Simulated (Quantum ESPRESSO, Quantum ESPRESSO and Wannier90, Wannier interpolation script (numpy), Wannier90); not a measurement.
**NbC: intrinsic spin Hall effect**

Aim: the intrinsic spin Hall conductivity of NbC and its change with filling.

Program: Quantum ESPRESSO and Wannier90. Level of theory: PBE, plane waves, spinors with spin–orbit coupling; Wannier interpolation. Results are calculated unless marked as measured.

## (1) The starting structure

It takes space group Fm-3m (No. 225, cubic). Conventional cell: a = 4.469 Å, b = 4.469 Å, c = 4.469 Å, α = 90.00°, β = 90.00°, γ = 90.00°. Nearest to Nb lie 6 C at 2.23 Å. Nearest to C lie 6 Nb at 2.23 Å. Farther neighbours are not listed.

Coordinates:

```cif
data_structure
_symmetry_space_group_name_H-M 'P 1'
_symmetry_Int_Tables_number 1
_cell_length_a 3.1601
_cell_length_b 3.1601
_cell_length_c 3.1601
_cell_angle_alpha 60.000
_cell_angle_beta 60.000
_cell_angle_gamma 60.000
_cell_volume 22.32
loop_
_atom_site_label
_atom_site_type_symbol
_atom_site_fract_x
_atom_site_fract_y
_atom_site_fract_z
_atom_site_occupancy
Nb1 Nb 0.00000 0.00000 0.00000 1
C2 C 0.50000 0.50000 0.50000 1
```

The cell is taken from the Crystallography Open Database. 

## (2) Self-consistent run

Without spin–orbit coupling the spin Hall conductivity of a non-magnetic crystal vanishes, so the run uses two-component states. It also sets the energy scale for the windows of the Wannier step.

Contents of scf.in:

```
&control
  calculation = 'scf', prefix = 'w', outdir = './tmp', pseudo_dir = './pseudo'
/
&system
  ibrav = 0, nat = 2, ntyp = 2
  ecutwfc = 70
  occupations = 'smearing', smearing = 'fd', degauss = 0.003675
  nbnd = 37
  noncolin = .true., lspinorb = .true.
/
&electrons
  conv_thr = 1e-09, mixing_beta = 0.4, mixing_mode = 'plain', electron_maxstep = 100
/
CELL_PARAMETERS angstrom
 0.00000000 2.23455000 2.23455000
 2.23455000 0.00000000 2.23455000
 2.23455000 2.23455000 0.00000000
ATOMIC_SPECIES
 Nb 1.0 Nb.upf
 C 1.0 C.upf
ATOMIC_POSITIONS crystal
 Nb 0.00000000 0.00000000 0.00000000
 C 0.50000000 0.50000000 0.50000000
K_POINTS automatic
 8 8 8 0 0 0
```

Command:

```bash
OMP_NUM_THREADS=1 mpirun -n 4 pw.x -nk 4 -in scf.in > scf.out
```

The program printed:

```text
[excerpt: banner, timings and solver notes left out]
Program PWSCF v.7.5 starts
     bravais-lattice index     =            0
     lattice parameter (alat)  =       5.9718  a.u.
     unit-cell volume          =     150.5902 (a.u.)^3
     number of atoms/cell      =            2
     number of atomic types    =            2
     number of electrons       =        17.00
     number of Kohn-Sham states=           37
     kinetic-energy cutoff     =      70.0000  Ry
     charge density cutoff     =     280.0000  Ry
     scf convergence threshold =      1.0E-09
     mixing beta               =       0.4000
     number of iterations used =            8  plain     mixing
     Exchange-correlation= PBE
                           (   1   4   3   4   0   0   0)
     Non magnetic calculation with spin-orbit
     celldm(1)=   5.971782  celldm(2)=   0.000000  celldm(3)=   0.000000
     celldm(4)=   0.000000  celldm(5)=   0.000000  celldm(6)=   0.000000
     crystal axes: (cart. coord. in units of alat)
               a(1) = (   0.000000   0.707107   0.707107 )
               a(2) = (   0.707107   0.000000   0.707107 )
               a(3) = (   0.707107   0.707107   0.000000 )
     reciprocal axes: (cart. coord. in units 2 pi/alat)
               b(1) = ( -0.707107  0.707107  0.707107 )
               b(2) = (  0.707107 -0.707107  0.707107 )
               b(3) = (  0.707107  0.707107 -0.707107 )
     PseudoPot. # 1 for Nb read from file:
     ./pseudo/Nb.upf
     Pseudo is Norm-conserving + core correction, Zval = 13.0
     Generated using ONCVPSP code by D. R. Hamann
     PseudoPot. # 2 for C  read from file:
     ./pseudo/C.upf
     Pseudo is Norm-conserving + core correction, Zval =  4.0
     Generated using ONCVPSP code by D. R. Hamann
     atomic species   valence    mass     pseudopotential
     Nb               13.00     1.00000     Nb( 1.00)
     C                 4.00     1.00000     C ( 1.00)
     48 Sym. Ops., with inversion, found
   Cartesian axes
     site n.     atom                  positions (alat units)
         1        Nb     tau(   1) = (   0.0000000   0.0000000   0.0000000  )
         2        C      tau(   2) = (   0.7071068   0.7071068   0.7071068  )
     number of k points=    29  Fermi-Dirac smearing, width (Ry)=  0.0037
                       cart. coord. in units 2pi/alat
        k(    1) = (   0.0000000   0.0000000   0.0000000), wk =   0.0019531
        k(    2) = (   0.0883883   0.0883883  -0.0883883), wk =   0.0156250
[... cut ...]
     7.7191   7.7191  13.7782  13.7782  14.6210  14.6210  15.0615  15.0615
    19.3762  19.3762  21.2502  21.2502  22.2866  22.2866  24.2403  24.2403
    25.2527  25.2527  30.5043  30.5043  31.9921  31.9921  32.7602  32.7602
    35.7347  35.7347  39.0139  39.0140  39.2603
          k = 0.0000-0.3536 0.5303 (  1502 PWs)   bands (ev):
   -36.5966 -36.5966 -14.3027 -14.3027 -12.3503 -12.3503 -12.0936 -12.0936
     7.9988   7.9988  13.2259  13.2259  14.5686  14.5686  14.7329  14.7329
    20.2751  20.2751  20.5956  20.5956  22.3366  22.3366  24.0148  24.0148
    26.1611  26.1611  30.3280  30.3280  31.5084  31.5084  32.8150  32.8150
    36.1599  36.1599  37.8557  37.8557  40.2153
          k =-0.7071 0.1768-0.0000 (  1492 PWs)   bands (ev):
   -36.5861 -36.5861 -14.3279 -14.3279 -12.3689 -12.3689 -12.1296 -12.1296
     7.2387   7.2387  14.6045  14.6045  14.9238  14.9238  15.7289  15.7289
    18.6378  18.6378  21.9007  21.9007  22.2226  22.2226  22.7203  22.7203
    25.1995  25.1995  30.3583  30.3583  31.0867  31.0867  34.2976  34.2976
    36.9828  36.9828  38.5115  38.5120  38.6566
          k =-0.7071 0.3536 0.0000 (  1480 PWs)   bands (ev):
   -36.5861 -36.5861 -14.3221 -14.3221 -12.3354 -12.3354 -12.1804 -12.1804
     7.6832   7.6832  14.3461  14.3461  14.5264  14.5264  14.6788  14.6788
    20.5263  20.5263  20.5299  20.5299  22.2256  22.2256  24.2072  24.2072
    24.3933  24.3933  31.9860  31.9860  32.0453  32.0453  32.6219  32.6219
    35.8551  35.8551  38.5808  38.5852  38.5894
     the Fermi energy is    19.1225 ev
!    total energy              =    -136.69752051 Ry
     estimated scf accuracy    <          8.1E-12 Ry
     smearing contrib. (-TS)   =      -0.00048349 Ry
     internal energy E=F+TS    =    -136.69703702 Ry
     The total energy is F=E-TS. E is the sum of the following terms:
     one-electron contribution =      -7.08458159 Ry
     hartree contribution      =      14.69415046 Ry
     xc contribution           =     -30.45355601 Ry
     ewald contribution        =    -113.85304987 Ry
     convergence has been achieved in  11 iterations
     XML data file, charge density, pseudopotentials, collected wavefunctions
     Called by init_run:
     Called by electrons:
     Called by c_bands:
     Called by *egterg:
     Called by h_psi:
                                        0.00s GPU  (     352 calls)
     General routines
     Parallel routines
=------------------------------------------------------------------------------=
   JOB DONE.
=------------------------------------------------------------------------------=
=------------------------------------------------------------------------------=
   JOB DONE.
=------------------------------------------------------------------------------=
```

Elapsed: 13 s, on 4 MPI ranks of Arm Neoverse V1, shared host; 50 s of CPU time.

Numbers from this step:

```yaml
fermi_energy: 19.12 eV
```

The run, held to time reversal, converged; its Fermi energy lies at 19.12 eV on this program's zero.

## (3) Reference path

A path that lies mostly off the mesh serves as the test of the interpolation.

Contents of bands.in:

```
&control
  calculation = 'bands', prefix = 'w', outdir = './tmp', pseudo_dir = './pseudo', verbosity = 'low'
/
&system
  ibrav = 0, nat = 2, ntyp = 2
  ecutwfc = 70
  occupations = 'smearing', smearing = 'fd', degauss = 0.003675
  nbnd = 37
  noncolin = .true., lspinorb = .true.
/
&electrons
  conv_thr = 1e-09, mixing_beta = 0.4, mixing_mode = 'plain', electron_maxstep = 100, diago_full_acc = .true.
/
CELL_PARAMETERS angstrom
 0.00000000 2.23455000 2.23455000
 2.23455000 0.00000000 2.23455000
 2.23455000 2.23455000 0.00000000
ATOMIC_SPECIES
 Nb 1.0 Nb.upf
 C 1.0 C.upf
ATOMIC_POSITIONS crystal
 Nb 0.00000000 0.00000000 0.00000000
 C 0.50000000 0.50000000 0.50000000
K_POINTS crystal_b
6
 0.00000000 0.00000000 0.00000000 10
 0.50000000 0.00000000 0.50000000 10
 0.62500000 0.25000000 0.62500000 10
 0.37500000 0.37500000 0.75000000 10
 0.00000000 0.00000000 0.00000000 10
 0.50000000 0.50000000 0.50000000 10
```

Command:

```bash
OMP_NUM_THREADS=1 mpirun -n 4 pw.x -nk 4 -in bands.in > bands.out
```

The program printed:

```text
[excerpt: banner, timings and solver notes left out]
[banner, memory and clock lines left out]
     bravais-lattice index     =            0
     lattice parameter (alat)  =       5.9718  a.u.
     unit-cell volume          =     150.5902 (a.u.)^3
     number of atoms/cell      =            2
     number of atomic types    =            2
     number of electrons       =        17.00
     number of Kohn-Sham states=           37
     kinetic-energy cutoff     =      70.0000  Ry
     charge density cutoff     =     280.0000  Ry
     Exchange-correlation= PBE
[...]
34.0864  34.0864  41.3642  41.3642  41.9832
          k = 0.3536 0.3536 0.3536 (  1476 PWs)   bands (ev):
   -36.6218 -36.6218 -14.2848 -14.2848 -12.3537 -12.3537 -11.8701 -11.8701
     9.2047   9.2047  11.4274  11.4274  13.8390  13.8390  13.8723  13.8723
    21.1200  21.1200  21.1224  21.1224  22.5596  22.5596  24.8036  24.8036
    27.8985  27.8985  27.9228  27.9228  31.4739  31.4739  31.6775  31.6775
    34.2762  34.2762  41.8223  41.8223  42.0699
     XML data file, pseudopotentials, collected wavefunctions
                                        0.00s GPU  (     456 calls)
                                        0.00s GPU  (     456 calls)
```

Elapsed: 14 s, on 4 MPI ranks.

## (4) States on the Wannier mesh

This interface needs every point of a uniform mesh, without symmetry, and many empty states for the outer window.

Contents of nscf.in:

```
&control
  calculation = 'nscf', prefix = 'w', outdir = './tmp', pseudo_dir = './pseudo', verbosity = 'low'
/
&system
  ibrav = 0, nat = 2, ntyp = 2
  ecutwfc = 70
  occupations = 'smearing', smearing = 'fd', degauss = 0.003675
  nbnd = 62
  noncolin = .true., lspinorb = .true.
  nosym = .true., noinv = .true.
/
&electrons
  conv_thr = 1e-09, mixing_beta = 0.4, mixing_mode = 'plain', electron_maxstep = 100, diago_full_acc = .true.
/
CELL_PARAMETERS angstrom
 0.00000000 2.23455000 2.23455000
 2.23455000 0.00000000 2.23455000
 2.23455000 2.23455000 0.00000000
ATOMIC_SPECIES
 Nb 1.0 Nb.upf
 C 1.0 C.upf
ATOMIC_POSITIONS crystal
 Nb 0.00000000 0.00000000 0.00000000
 C 0.50000000 0.50000000 0.50000000
K_POINTS crystal
125
 0.0000000000 0.0000000000 0.0000000000 0.00800000
 0.0000000000 0.0000000000 0.2000000000 0.00800000
 0.0000000000 0.0000000000 0.4000000000 0.00800000
 ... (the rest of the uniform mesh)
```

Command:

```bash
OMP_NUM_THREADS=1 mpirun -n 4 pw.x -nk 4 -in nscf.in > nscf.out
```

The program printed:

```text
[excerpt: banner, timings and solver notes left out]
[banner, memory and clock lines left out]
     bravais-lattice index     =            0
     lattice parameter (alat)  =       5.9718  a.u.
     unit-cell volume          =     150.5902 (a.u.)^3
     number of atoms/cell      =            2
     number of atomic types    =            2
     number of electrons       =        17.00
     number of Kohn-Sham states=           62
     kinetic-energy cutoff     =      70.0000  Ry
     charge density cutoff     =     280.0000  Ry
[...]
Dense  grid:    11935 G-vectors     FFT dimensions: (  32,  32,  32)
     The potential is recalculated from file :
     ./tmp/w.save/charge-density
     Starting wfcs are   28 randomized atomic wfcs +   34 random wfcs
     Band Structure Calculation
     End of band structure calculation
     Number of k-points >= 100: set verbosity='high' to print the bands.
     the Fermi energy is    18.8280 ev
     (compare with:    19.1225 eV, computed in scf)
     XML data file, pseudopotentials, collected wavefunctions
                                        0.00s GPU  (    1148 calls)
                                        0.00s GPU  (    1148 calls)
```

Run time: 67 s. Hardware: 4 MPI ranks; 4.5 min of CPU time.

## (5) The interface to Wannier90

Overlaps between neighbouring points give spreads and the position operator; the spin matrices serve the spin current.

Contents of pw2wan.in:

```
&inputpp
  outdir = './tmp', prefix = 'w', seedname = 'w'
  write_mmn = .true., write_amn = .true., write_spn = .true., spn_formatted = .true.
/
```

Command:

```bash
OMP_NUM_THREADS=1 mpirun -n 4 pw2wannier90.x -in pw2wan.in > pw2wannier90.out
```

The program printed:

```text
[excerpt: banner, timings and solver notes left out]
[banner, memory and clock lines left out]
     Reading nscf_save data
     ./tmp/w.save/
     IMPORTANT: XC functional enforced from input :
     Exchange-correlation= PBE
                           (   1   4   3   4   0   0   0)
     Any further DFT definition will be discarded
     Please, verify this is what you really want
     Reading collected, re-writing distributed wavefunctions
      Spin CASE ( non-collinear )
  Wannier mode is: standalone
  -----------------
  *** Reading nnkp
  -----------------
[...]
0.000000    0.000000    0.000000  1  1  1    1.000000
[... cut ...]
  *** Compute  A projections
  Number of local k points =      125
  AMN calculated
  ---------------
  *** Compute  M
  ---------------
  Number of local k points =      125
  MMN calculated
  ------------------
  *** Compute  Spin
  ------------------
  Number of local k points =      125
  SPIN calculated
  *** Orbital terms are not computed
  *** SHC terms are not computed
  ----------------
  *** Write bands
  ----------------
  *** Plot info is not printed
  *** Parity info is not printed
  ------------
  *** Stop pp
  ------------
     Internal routines:
     Internal routines:
```

Run time: 23 s. Hardware: 4 MPI ranks; 90 s of CPU time.

## (6) Wannier90

The subspace is chosen for smoothness across the zone with the frozen states kept; with no localisation steps the functions are the projections of the trial orbitals on that subspace.

Contents of w.win:

```
num_wann = 26
num_bands = 54
exclude_bands = 1-8
dis_win_max = 59.51
dis_froz_max = 22.12
dis_num_iter = 100
dis_conv_tol = 1e-7
dis_mix_ratio = 0.8
num_iter = 0
conv_tol = 1e-6
conv_window = 4
num_print_cycles = 50
guiding_centres = true
spinors = true
spn_formatted = true
write_u_matrices = true
begin projections
f=0.000000,0.000000,0.000000:s;p;d
f=0.500000,0.500000,0.500000:s;p
end projections
begin unit_cell_cart
ang
 0.00000000 2.23455000 2.23455000
 2.23455000 0.00000000 2.23455000
 2.23455000 2.23455000 0.00000000
end unit_cell_cart
begin atoms_frac
Nb 0.00000000 0.00000000 0.00000000
C 0.50000000 0.50000000 0.50000000
end atoms_frac
mp_grid = 5 5 5
begin kpoints
 0.0000000000 0.0000000000 0.0000000000
 0.0000000000 0.0000000000 0.2000000000
 0.0000000000 0.0000000000 0.4000000000
 ... (the rest of the uniform mesh)
end kpoints
```

Command:

```bash
OMP_NUM_THREADS=1 mpirun -n 4 wannier90.x w > wannier90.out
```

The program printed:

```text
[excerpt: banners, tables of k-points and intermediate centres left out]
                                    SYSTEM
                                    ------
                              Lattice Vectors (Ang)
                    a_1     0.000000   2.234550   2.234550
                    a_2     2.234550   0.000000   2.234550
                    a_3     2.234550   2.234550   0.000000
                   Unit Cell Volume:      22.31517  (Ang^3)
                        Reciprocal-Space Vectors (Ang^-1)
                    b_1    -1.405917   1.405917   1.405917
                    b_2     1.405917  -1.405917   1.405917
                    b_3     1.405917   1.405917  -1.405917
 *----------------------------------------------------------------------------*
 |   Site       Fractional Coordinate          Cartesian Coordinate (Ang)     |
 +----------------------------------------------------------------------------+
 | nb   1   0.00000   0.00000   0.00000   |    0.00000   0.00000   0.00000    |
 | c    1   0.50000   0.50000   0.50000   |    2.23455   2.23455   2.23455    |
 *----------------------------------------------------------------------------*
                                ------------
                                K-POINT GRID
[... cut ...]
  WF centre and spread    8  ( -0.000000,  0.000000,  0.000000 )     2.32971498
  WF centre and spread    9  ( -0.000000, -0.000000,  0.000000 )     0.91564120
  WF centre and spread   10  (  0.000000, -0.000000, -0.000000 )     0.91564120
  WF centre and spread   11  ( -0.000000, -0.000000,  0.000000 )     1.18549421
  WF centre and spread   12  (  0.000000, -0.000000,  0.000000 )     1.18549421
  WF centre and spread   13  ( -0.000000,  0.000000, -0.000000 )     1.18549421
  WF centre and spread   14  (  0.000000,  0.000000, -0.000000 )     1.18549421
  WF centre and spread   15  (  0.000000, -0.000000,  0.000000 )     0.91564121
  WF centre and spread   16  (  0.000000,  0.000000, -0.000000 )     0.91564121
  WF centre and spread   17  ( -0.000000, -0.000000,  0.000000 )     1.18549424
  WF centre and spread   18  ( -0.000000, -0.000000, -0.000000 )     1.18549424
  WF centre and spread   19  (  2.234550,  2.234550,  2.234550 )     0.74097903
  WF centre and spread   20  (  2.234550,  2.234550,  2.234550 )     0.74097903
  WF centre and spread   21  (  2.234550,  2.234550,  2.234550 )     0.70459142
  WF centre and spread   22  (  2.234550,  2.234550,  2.234550 )     0.70459142
  WF centre and spread   23  (  2.234550,  2.234550,  2.234550 )     0.70459142
  WF centre and spread   24  (  2.234550,  2.234550,  2.234550 )     0.70459142
  WF centre and spread   25  (  2.234550,  2.234550,  2.234550 )     0.70459142
  WF centre and spread   26  (  2.234550,  2.234550,  2.234550 )     0.70459142
  Sum of centres and spreads ( 17.876400, 17.876400, 17.876400 )    34.89873499
         Spreads (Ang^2)       Omega I      =    20.039542214
        ================       Omega D      =     0.000067746
                               Omega OD     =    14.859125031
    Final Spread (Ang^2)       Omega Total  =    34.898734992
 Writing checkpoint file w.chk... done
 *---------------------------------------------------------------------------*
 |                               PLOTTING                                    |
 *---------------------------------------------------------------------------*
 *===========================================================================*
 *===========================================================================*
 All done: wannier90 exiting
```

Hardware: 4 MPI ranks.

Wannier90's subspace iteration was stopped at its cap, which is common practice; the check of the interpolation is the first test of the model.

Read from the output:

| Property | Result |
| --- | --- |
| gauge-invariant spread | 20.04 Å² |
| diagonal spread | 6.77e-5 Å² |
| off-diagonal spread | 14.86 Å² |
| total spread | 34.90 Å² |

(Continued in part 2 of 2.)

[Logs and program files are shortened in this print: banners, set-up blocks, solver, clock and traceback lines can be left out without a mark of their own.]

[Logs are printed without paths, hosts, clocks, repeated set-up lines and the standing remarks that a program may print on its own settings, such as how far it seeks lower states.]

[Hosts, paths, dates, database ids (printed as entryN), source tags and the programs' standing remarks are cut or masked in the printed files.]

[Where a cell is said to come from a database of computed structures, the database is the Materials Project.]

[Lattice constants of own cells that a recipe calls measured were typed without a cited source.]
